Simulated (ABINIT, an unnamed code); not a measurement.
An input for ABINIT 10.8.3 (NaHO (P4/nmm)):

```
acell 3*1.0 Angstrom
rprim 
  4.410346716200 0.000000000000 0.000000000000
  0.000000000000 4.410346716200 0.000000000000
  0.000000000000 0.000000000000 3.215392708200
ntypat 3
znucl 11 1 8
natom 6
typat 1 1 2 2 3 3
xred 
  0.000000000000 0.000000000000 0.000000000000
  0.500000000000 0.500000000000 0.000000000000
  0.000000000000 0.500000000000 0.535675870000
  0.500000000000 0.000000000000 0.464324130000
  0.000000000000 0.500000000000 0.235235840000
  0.500000000000 0.000000000000 0.764764160000
pp_dirpath "pseudos"
pseudos "Na.upf, H.upf, O.upf"
ecut 38
ngkpt 4 4 4
nshiftk 1
shiftk 0 0 0
kptopt 1
chksymbreak 0
istwfk *1
occopt 1
irdwfk 1
optdriver 3
nband 57
ecuteps 4.2
inclvkb 2
awtr 1
symchi 1
indata_prefix "in"
outdata_prefix "out"
tmpdata_prefix "tmp"
```

```sh
OMP_NUM_THREADS=1 mpirun -n 4 abinit run.abi > log
```

Question: How long will it take on 4 MPI ranks of Arm Neoverse V2, shared host, and how much memory?

It took 49 s; on shared hardware allow 24 s to 97 s. Peak host memory was 1.3 GiB.

[Paths, hosts, dates, memory and timing lines, banners, echoed tables and standing remarks are left out of the program output.]

[Logs are printed without paths, hosts, clocks, repeated set-up lines and the standing remarks that a program may print on its own settings, such as how far it seeks lower states.]

[Runs of the session that timed out or met a known fault of the program may be left out.]

[Hosts, paths, dates, database ids (printed as entryN), source tags and the programs' standing remarks are cut or masked in the printed files.]

[G0W0 gaps are taken among the corrected bands and points alone; a level outside them can change the order at an edge.]

[Where the unnamed code stands beside ABINIT at settings called matched, ABINIT's density can come from a denser mesh and the files from another edition; pairs whose starting gaps differed by over 0.03 eV were left out, so agreement reads better than it is.]
